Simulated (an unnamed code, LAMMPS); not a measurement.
# Na+ triflate in dimethyl sulfoxide and tetrahydrofuran at 300 K (123 atoms): cheaper and dearer calculations compared

One fixed geometry of Na+ triflate in dimethyl sulfoxide and tetrahydrofuran at 300 K (123 atoms) is solved on a ladder of settings. A setting counts as converged where the r.m.s. difference of forces stays under 1 % of the r.m.s. force.

Main program and level: unnamed code; Kohn-Sham DFT, PBE+D4, PAW (set soft_2), plane waves.

Most raw output is cut from this account.

## 1. The structure

The cell holds 123 atoms: 30 C, 15 O, 64 H, 6 S, 6 F and 2 Na. Its edges and angles: a = 11.276 Å, b = 11.276 Å, c = 11.276 Å, α = 90.0°, β = 90.0°, γ = 90.0°. 4 dimethyl sulfoxide, 5 tetrahydrofuran, 2 Na+, 2 triflate placed at random, at 1.18 g/cm³; overlaps pushed apart, then 10 ps at 550 K with Joung-Cheatham ions (J. Phys. Chem. B 112, 9020 (2008)); MMFF94 bonds, angles, torsions, charges and radii (Halgren, J. Comput. Chem. 17, 490 (1996)) in harmonic and 12-6 forms; charges of ions scaled by 0.8. Snapshot after 30 ps at 300 K and fixed volume.

Before any run, some limits are plain. The network of contacts between molecules at the start is that of the classical potential that made the cell, and needn't be the one that DFT or experiment would give. The density was typed from a rule of thumb and may lie off the real one at this temperature. Only the Γ point is sampled in the main run, in a cell whose shortest periodic width is 11 Å.

## 2. How the cell was made

A classical potential supplies the starting structure, since it reaches far longer times than DFT.

This step: classical MD, Joung-Cheatham ions (J. Phys. Chem. B 112, 9020 (2008)); MMFF94 bonds, angles, torsions, charges and radii (Halgren, J. Comput. Chem. 17, 490 (1996)) in harmonic and 12-6 forms; charges of ions scaled by 0.8 (LAMMPS 22 Jul 2025 - Update 4).

File in.lmp:

```
# Na+ triflate in dimethyl sulfoxide and tetrahydrofuran
units real
atom_style full
boundary p p p
bond_style harmonic
angle_style harmonic
dihedral_style opls
improper_style harmonic
special_bonds lj 0 0 0.5 coul 0 0 0.75
read_data data.lmp
neigh_modify delay 0 every 1 check yes one 4000
comm_modify cutoff 12.0
timestep 0.5
thermo_style custom step time temp pe press density
thermo_modify norm yes
# push overlapping molecules apart
pair_style soft 2.6
pair_coeff * * 0.0
variable a equal ramp(1,60)
fix ad all adapt 1 pair soft a * * v_a
velocity all create 550 1047 mom yes dist gaussian
fix lim all nve/limit 0.03
fix lan all langevin 550 550 50 1048 zero yes
thermo 1000
run 3000 post no
unfix ad
pair_style lj/cut/coul/long 9.0
pair_modify mix arithmetic tail yes
pair_coeff 1 1 0.0678 3.3680   # C
pair_coeff 2 2 0.0763 3.0430   # O
pair_coeff 3 3 0.0216 2.5400   # H
pair_coeff 4 4 0.2681 3.6400   # S
pair_coeff 5 5 0.0763 2.9870   # O
pair_coeff 6 6 0.0763 3.0960   # O
# [... 21 lines left out ...]
compute msd all msd com yes
thermo 7500
fix md all nvt temp 300 300 100
run 30000 post no
print "== T300: mean square displacement over the hold $(c_msd[4]:%.2f) A^2"
unfix md
uncompute msd
write_dump all custom T300.dump id type xs ys zs modify sort id
```

Started as:

```
lmp -in in.lmp -log none -nocite
```

The input also reads data.lmp (atoms, bonds and types; not printed here).

## 3. Plane-wave single point

This run is the reference for what follows, at a cutoff of 420 eV.

File input.yaml:

```yaml
crystal:
  lattice:
    - [11.27623, 0.0, 0.0]
    - [0.0, 11.27623, 0.0]
    - [0.0, 0.0, 11.27623]
  atoms:
    - { symbol: C, position: [0.39557, 0.93526, 0.57297] }
    - { symbol: C, position: [0.28343, 0.96889, 0.51179] }
    - { symbol: C, position: [0.20257, 0.98515, 0.614] }
    - { symbol: O, position: [0.23641, 0.9036, 0.71129] }
    - { symbol: C, position: [0.34596, 0.85169, 0.66626] }
    - { symbol: H, position: [0.42734, 0.01729, 0.61925] }
    - { symbol: H, position: [0.46759, 0.89276, 0.52382] }
    - { symbol: H, position: [0.29042, 0.04077, 0.44937] }
    - { symbol: H, position: [0.2528, 0.89605, 0.45315] }
    - { symbol: H, position: [0.2078, 0.07355, 0.65646] }
    - { symbol: H, position: [0.1116, 0.9604, 0.59757] }
    - { symbol: H, position: [0.31873, 0.77169, 0.61585] }
    - { symbol: H, position: [0.39314, 0.81885, 0.74875] }
    - { symbol: C, position: [0.73435, 0.84636, 0.7086] }
    - { symbol: C, position: [0.85653, 0.81722, 0.73473] }
    - { symbol: C, position: [0.84755, 0.70749, 0.81088] }
    - { symbol: O, position: [0.75063, 0.7402, 0.89237] }
    - { symbol: C, position: [0.67852, 0.8256, 0.83179] }
    - { symbol: H, position: [0.69655, 0.78864, 0.63827] }
    - { symbol: H, position: [0.741, 0.93358, 0.68017] }
    - { symbol: H, position: [0.89725, 0.80533, 0.65064] }
    - { symbol: H, position: [0.89159, 0.89057, 0.78301] }
    - { symbol: H, position: [0.81606, 0.6378, 0.75298] }
    - { symbol: H, position: [0.93374, 0.68306, 0.85543] }
    - { symbol: H, position: [0.68163, 0.91327, 0.88322] }
    - { symbol: H, position: [0.58783, 0.79332, 0.82052] }
    - { symbol: C, position: [0.15892, 0.32936, 0.61721] }
    - { symbol: C, position: [0.18464, 0.45406, 0.5813] }
    - { symbol: C, position: [0.24242, 0.49709, 0.69078] }
    - { symbol: O, position: [0.31632, 0.40507, 0.7338] }
    - { symbol: C, position: [0.27194, 0.29768, 0.68647] }
    - { symbol: H, position: [0.15546, 0.27105, 0.5401] }
    [... 85 atom lines left out ...]
    - { symbol: C, position: [0.96483, 0.10793, 0.87529] }
    - { symbol: F, position: [0.84378, 0.0946, 0.85116] }
    - { symbol: F, position: [0.00863, 0.0132, 0.94109] }
    - { symbol: F, position: [0.01838, 0.09852, 0.76638] }
    - { symbol: Na, position: [0.29932, 0.36448, 0.95975] }
    - { symbol: Na, position: [0.44501, 0.60461, 0.16695] }
kpoints:
  mp_grid: { grid: [1, 1, 1] }
hamiltonian:
  xc: pbe
  dispersion: d4
scf:
  occupations: { method: fixed }
output:
  forces: true
  stress: true
  populations: true
  dos:
    method: { smearing: { sigma: 0.08 } }
    de: 0.1
    projected: { site_lists: { C: [C], F: [F], H: [H], Na: [Na], O: [O] } }
  eigenvalues: true
  write_density: true
  write_potential: true
  volumetric_format: npy
  elf: true
```

Started as:

```
dft run input.yaml --threads 8 --pin off --max-ram 15872MiB --backend cpu --events-out ev --progress --plain --runs-dir out
```

It took 12 s on 8 threads of AMD EPYC 7B13 (Zen 3), shared host; peak memory 1.8 GiB.

The program notes that the exchange-correlation potential is rough where the density is thin.

Read from the output:

```yaml
free_energy: -30292.6244 eV
free_energy_per_atom: -246.2815 eV/atom
scf_cycles: 10
pressure: 2.782 GPa
r_m_s_force_component: 0.8882 eV/Å
longest_force: 3.92 eV/Å
fermi_energy: -0.1634 eV
spacing_of_highest_filled_and_lowest_empty_level: 4.22 eV
spilling_of_the_projection: 0.01483
```

The r.m.s. force component of 0.89 eV/Å and the pressure of 2.8 GPa set the scale for the differences below.

## 4. Functional r2SCAN+D4 (500 eV)

The meta-GGA r2SCAN uses the kinetic energy density as well as the density and its gradient. Besides, the parameters of the dispersion term change with the functional and the cutoff goes from 420 to 500 eV.

This step: Kohn-Sham DFT, r2SCAN+D4, PAW (set soft_2), plane waves (unnamed code).

input.yaml, the sections that differ from step 3:

```yaml
hamiltonian:
  xc: r2scan
  dispersion: d4
output:
  forces: true
  stress: true
  populations: true
  dos:
    method: { smearing: { sigma: 0.1 } }
    de: 0.1
    projected: { site_lists: { C: [C], F: [F], H: [H], Na: [Na], O: [O] } }
  eigenvalues: true
# crystal, kpoints, scf: as in step 3
```

It took 27 s on 8 threads; peak memory 4.2 GiB; 3.2 min of CPU time.

Forces differ from the reference by 188 meV/Å r.m.s., 21 % of their size; the pressure by -1.8 GPa and the gap by +0.60 eV. It took 27 s and 11 cycles; the reference's time can't be set against it, since the two runs asked for unlike analyses.

## 5. K-mesh 2×2×2

A denser mesh tests the sampling of the Brillouin zone.

This step: Kohn-Sham DFT, PBE+D4, PAW (set soft_2), plane waves (unnamed code).

input.yaml, the sections that differ from step 4:

```yaml
kpoints:
  mp_grid: { grid: [2, 2, 2] }
hamiltonian:
  xc: pbe
  dispersion: d4
output:
  forces: true
  stress: true
  populations: true
  dos:
    method: { smearing: { sigma: 0.15 } }
    de: 0.1
    projected: { site_lists: { C: [C], F: [F], H: [H], Na: [Na], O: [O] } }
  eigenvalues: true
# crystal, scf: as in step 4
```

It took 56 s on 8 threads; peak memory 14 GiB; 7.1 min of CPU time.

Forces differ from the reference by 2.3 meV/Å r.m.s., 0.26 % of their size, well within a tolerance of 1 %; the energy by +0.17 meV/atom. It took 56 s and 10 cycles; the reference's time can't be set against it, since the two runs asked for unlike analyses.

## 6. Functional HSE06+D4

HSE06 mixes in a quarter of exact exchange at short range, which counters self-interaction, at a higher cost. Besides, the parameters of the dispersion term change with the functional.

This step: Kohn-Sham DFT, HSE06+D4, PAW (set soft_2), plane waves (unnamed code).

Changes to input.yaml since step 5:

```diff
@@ -8,5 +8,5 @@
 kpoints:
-  mp_grid: { grid: [2, 2, 2] }
+  mp_grid: { grid: [1, 1, 1] }
 hamiltonian:
-  xc: pbe
+  xc: hse06
   dispersion: d4
```

The job ended after 1.9 min (8 threads; peak memory 4.1 GiB; 14 min of CPU time).

The program notes that the exchange threshold is loose for the stress and the SCF threshold is loose for the stress.

Forces differ from the reference by 298 meV/Å r.m.s., 34 % of their size; the pressure by -2.5 GPa and the gap by +1.6 eV. It took 1.9 min and 19 cycles; the reference's time can't be set against it, since the two runs asked for unlike analyses.

Read from the output:

```
free energy                                      : -30294.1451 eV
free energy per atom                             : -246.2939 eV/atom
SCF cycles                                       : 19
pressure                                         : 0.262 GPa
r.m.s. force component                           : 0.9398 eV/Å
longest force                                    : 4.453 eV/Å
Fermi energy                                     : -1.359 eV
gap (highest filled to lowest empty level) : 5.789 eV
spilling of the projection                       : 0.01519
```

Length of the force by element and coordination:

| element | coordination | atoms | mean length of the force (eV/Å) | spread | least | most |
| --- | --- | --- | --- | --- | --- | --- |
| C | all | 30 | 1.97 | 0.847 | 0.695 | 4.28 |
| F | all | 6 | 2.21 | 0.572 | 1.38 | 2.80 |
| H | all | 64 | 0.992 | 0.566 | 0.225 | 3.04 |
| Na | all | 2 | 0.561 | 0.106 | 0.454 | 0.667 |
| O | all | 15 | 1.18 | 0.634 | 0.313 | 2.57 |
| O | 1 | 3 | 1.78 | 0.464 | 1.24 | 2.37 |
| O | 2 | 9 | 1.16 | 0.607 | 0.656 | 2.57 |
| O | 3 | 3 | 0.661 | 0.248 | 0.313 | 0.864 |
| S | all | 6 | 2.33 | 1.48 | 0.841 | 4.45 |
| S | 3 | 4 | 1.31 | 0.413 | 0.841 | 1.97 |
| S | 4 | 2 | 4.36 | 0.0915 | 4.27 | 4.45 |

Löwdin charges by element and coordination (they lack the spilled electrons, 0.046 e an atom on average):

| element | coordination | atoms | mean charge (e) | spread | least | most |
| --- | --- | --- | --- | --- | --- | --- |
| C | all | 30 | -0.222 | 0.317 | -0.606 | 0.679 |
| F | all | 6 | -0.245 | 0.0088 | -0.258 | -0.228 |
| H | all | 64 | 0.197 | 0.0234 | 0.158 | 0.246 |
| Na | all | 2 | 0.783 | 0.0056 | 0.777 | 0.789 |
| O | all | 15 | -0.680 | 0.199 | -0.849 | -0.393 |
| O | 1 | 3 | -0.809 | 0.0063 | -0.817 | -0.802 |
| O | 2 | 9 | -0.637 | 0.213 | -0.849 | -0.393 |
| O | 3 | 3 | -0.677 | 0.201 | -0.833 | -0.393 |
| S | all | 6 | 1.62 | 0.542 | 1.22 | 2.41 |
| S | 3 | 4 | 1.24 | 0.0193 | 1.22 | 1.27 |
| S | 4 | 2 | 2.39 | 0.0243 | 2.36 | 2.41 |

States in the cell by windows of 1 eV, zero at the Fermi level; the larger projections on atomic orbitals stand beside the total:

| from (eV) | to (eV) | total | C p | O p | H s | F p | C s |
| --- | --- | --- | --- | --- | --- | --- | --- |
| -14 | -13 | 16.1 | 0.8 | 1.0 | 4.3 | 0.1 | 8.6 |
| -13 | -12 | 0.0 | 0.0 | 0.0 | 0.0 | 0.0 | 0.0 |
| -12 | -11 | 3.9 | 0.8 | 0.2 | 0.0 | 1.6 | 0.0 |
| -11 | -10 | 14.2 | 3.1 | 1.0 | 2.7 | 1.5 | 2.5 |
| -10 | -9 | 22.0 | 6.0 | 1.1 | 4.2 | 4.3 | 4.8 |
| -9 | -8 | 4.0 | 0.3 | 1.5 | 0.1 | 0.7 | 0.0 |
| -8 | -7 | 19.0 | 10.8 | 2.9 | 3.7 | 0.4 | 0.2 |
| -7 | -6 | 40.9 | 10.6 | 8.0 | 4.7 | 9.7 | 0.2 |
| -6 | -5 | 37.2 | 12.3 | 5.5 | 5.9 | 10.6 | 0.3 |
| -5 | -4 | 30.4 | 14.6 | 4.9 | 7.7 | 1.3 | 0.2 |
| -4 | -3 | 28.7 | 9.9 | 11.5 | 4.3 | 0.2 | 0.2 |
| -3 | -2 | 34.8 | 14.8 | 12.4 | 5.2 | 0.6 | 0.5 |
| -2 | -1 | 16.3 | 4.1 | 9.2 | 2.0 | 0.2 | 0.2 |
| -1 | 0 | 18.3 | 1.8 | 11.4 | 2.1 | 0.0 | 0.1 |
| 0 | 1 | 2.4 | 0.3 | 1.4 | 0.3 | 0.0 | 0.0 |
| 1 | 5 | 0.0 | 0.0 | 0.0 | 0.0 | 0.0 | 0.0 |

With fixed occupations the program's Fermi level is the highest filled level; weight inside the gap is the broadening of levels at its edges.

Between -26 and -14 eV lie 66 more states.

The stored curve holds about 354 of the 370 electrons; the rest, give or take the few that broadening carries across the Fermi level, lie in deeper levels below its range.

Not all projections were asked for or kept, so they needn't add up to the total.

The levels nearest the highest filled one (over half full), pooled over k-points and spins:

| level less the highest filled one (eV) | occupation |
| --- | --- |
| -0.386 | 2 |
| -0.325 | 2 |
| -0.182 | 2 |
| -0.129 | 2 |
| -0.0183 | 2 |
| 0 | 2 |
| 5.79 | 0 |
| 6.15 | 0 |
| 6.20 | 0 |
| 6.25 | 0 |
| 6.37 | 0 |
| 6.46 | 0 |

## 7. Dispersion off

The dispersion term is taken out, to show its share in the forces. Such a term doesn't depend on the density, so the levels stay.

This step: Kohn-Sham DFT, PBE, PAW (set soft_2), plane waves (unnamed code).

Changes to input.yaml since step 6:

```diff
@@ -10,4 +10,3 @@
 hamiltonian:
-  xc: hse06
-  dispersion: d4
+  xc: pbe
 scf:
@@ -19,3 +18,3 @@
   dos:
-    method: { smearing: { sigma: 0.15 } }
+    method: { smearing: { sigma: 0.08 } }
     de: 0.1
```

It took 8.5 s on 8 threads; peak memory 1.8 GiB.

Forces differ from the reference by 7.0 meV/Å r.m.s., 0.79 % of their size; the pressure by +0.65 GPa.

## 8. Functional revPBE+D4

This functional strengthens the gradient correction of exchange, which tends to weaken binding against PBE. Besides, the parameters of the dispersion term change with the functional.

This step: Kohn-Sham DFT, revPBE+D4, PAW (set soft_2), plane waves (unnamed code).

Changes to input.yaml since step 7:

```diff
@@ -10,3 +10,4 @@
 hamiltonian:
-  xc: pbe
+  xc: revpbe
+  dispersion: d4
 scf:
```

It took 9.2 s on 8 threads; peak memory 1.8 GiB; 63 s of CPU time.

Forces differ from the reference by 62 meV/Å r.m.s., 6.9 % of their size; the pressure by +0.39 GPa and the gap by +0.19 eV.

## 9. Cutoff 600 eV

A higher cutoff tests whether the basis of the reference is converged. It goes from 420 to 600 eV.

This step: Kohn-Sham DFT, PBE+D4, PAW (set soft_2), plane waves (unnamed code).

input.yaml, the sections that differ from step 8:

```yaml
hamiltonian:
  xc: pbe
  dispersion: d4
output:
  forces: true
  stress: true
  populations: intrinsic
  dos:
    method: { smearing: { sigma: 0.1 } }
    de: 0.1
    projected: { site_lists: { C: [C], F: [F], H: [H], Na: [Na], O: [O] } }
  eigenvalues: true
basis:
  ecutwfc: "600 eV"
# crystal, kpoints, scf: as in step 8
```

Wall time 14 s (8 threads); peak memory 2.7 GiB; 94 s of CPU time.

Forces differ from the reference by 4.9 meV/Å r.m.s., 0.56 % of their size, within a tolerance of 1 %; the energy by -3.1 meV/atom and the pressure by -0.022 GPa.

## 10. Support functions high

With localised support functions most steps grow linearly with size, though the diagonalisation grows faster unless the density matrix is cut; this run measures error and cost at this size. Besides, the program derives a nominal cutoff of 795 eV for this run, against the reference's 420.

This step: Kohn-Sham DFT, PBE+D4, PAW (set soft_2), localised support functions (high) (unnamed code).

input.yaml, the sections that differ from step 9:

```yaml
scf:
  occupations: { method: fixed }
  eigensolver: { kind: { support_functions: { accuracy: high } } }
  max_iter: 150
output:
  forces: true
  stress: true
  populations: true
  dos:
    method: { smearing: { sigma: 0.1 } }
    de: 0.1
    projected: { site_lists: { C: [C], F: [F], H: [H], Na: [Na], O: [O] } }
  eigenvalues: true
# crystal, kpoints, hamiltonian: as in step 9
# basis: removed
```

It took 6.8 min on 8 threads; peak memory 13 GiB.

The program notes that the band table was not solved further than the SCF left it and it switched symmetry off.

Keys that differ from the reference: support_functions.accuracy = "high" and scf.max_iter = 150.

Forces differ from the reference by 5.4 meV/Å r.m.s., 0.61 % of their size, within a tolerance of 1 %; the energy by -4.1 meV/atom and the pressure by -0.029 GPa. It took 6.8 min and 24 cycles; the reference's time can't be set against it, since the two runs asked for unlike analyses.

(Part 1 of 3 ends here.)

[Logs are printed without paths, hosts, clocks, repeated set-up lines and the standing remarks that a program may print on its own settings, such as how far it seeks lower states.]

[Hosts, paths, dates, database ids (printed as entryN), source tags and the programs' standing remarks are cut or masked in the printed files.]

[The MMFF94 radii named for the starting cell were scaled by 0.96; in molecules described by MMFF94, hydrogen bound to N, O or S took a small fixed 12-6 site in their place.]
